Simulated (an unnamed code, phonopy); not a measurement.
# Yb: free energy at 300 K against volume, fitted and tested on a withheld row

System: Yb, 1 Yb in the cell, space group Fm-3m. From the study “Yb (Fm-3m): phonons against volume”.

Method: DFT PBE, scalar-relativistic, plane waves, PAW (unnamed code). Settings shared by all rows: cutoff 420 eV, Gaussian occupations. The gap is near zero in part of this series and the runs use smearing, so partly filled states at the band edge can make or hide a soft mode on these k-meshes; denser meshes were not tried.

Computed values, one withheld:

| volume (Å³/atom) | free energy at 300 K (meV/atom) |
| --- | --- |
| 34.563 | ? |
| 35.098 | 2.17 |
| 35.632 | 0.62 |
| 36.167 | 0.06 |
| 36.701 | 0.41 |
| 37.414 | 2.19 |

**Question.** Fit the rows given and predict the free energy at 300 K at volume = 34.563 Å³/atom.

**Law.** Energy against volume follows the Birch–Murnaghan form, which is a polynomial in the Eulerian strain: second order (which fixes B′ at 4), a parabola in t = (V/36.167)^(−2/3) − 1. In symbols, E = c0 + c1 t + c2 t², with free energy at 300 K in meV/atom.

**Fit.** Least squares on 5 rows gives c0 = 0.058539, c1 = 9.5614 and c2 = 4697.43.

| volume (Å³/atom) | t | computed | fit | computed − fit |
| --- | --- | --- | --- | --- |
| 35.098 | 0.020203 | 2.17 | 2.169 | 0.001 |
| 35.632 | 0.0099848 | 0.62 | 0.622 | -0.002 |
| 36.167 | 0 | 0.06 | 0.059 | 0.001 |
| 36.701 | -0.0097237 | 0.41 | 0.410 | 0.000 |
| 37.414 | -0.022345 | 2.19 | 2.190 | 0.000 |

The slope vanishes at t = -0.001018, so the minimum lies at V = 36.167 × (1 + t)^(−3/2) = 36.22 Å³/atom. There B = V d²E/dV² = (4/9)(1 + t)² (d²E/dt²) / V = 18.4 GPa.

**Prediction.** At volume = 34.563 Å³/atom, t = 0.030704, so the law predicts 4.781 meV/atom. The computed value is 4.77 meV/atom, 0.011 below the prediction. The row lies beyond the fitted rows, so this is an extrapolation. The miss is 8.1 times the rms residual of the fit, 0.001.

Measured cost of this study's runs, whether or not they are used above (unnamed code, PBE, Yb, 1 atom, cutoff 420 eV), all on 4 threads of Arm Neoverse V1, shared host:

| run | k-mesh | q-mesh | runs | wall time |
| --- | --- | --- | --- | --- |
| SCF | 6×6×6 | – | 1 | 1 s |
| cell relaxation | 12×12×12 | – | 1 | 7.5 s |
| cell relaxation | 14×14×14 | – | 1 | 2.8 s |
| cell relaxation | 16×16×16 | – | 1 | 3.8 s |
| DFPT phonons | 16×16×16 | 4×4×4 | 6 | 5.2 to 5.9 min each |
| SCF | 16×16×16 | – | 5 | 1.4 to 1.7 s each |

[Hosts, paths, dates, database ids (printed as entryN), source tags and the programs' standing remarks are cut or masked in the printed files.]

[A step with changed settings may run another functional than the one named; its input shows which.]
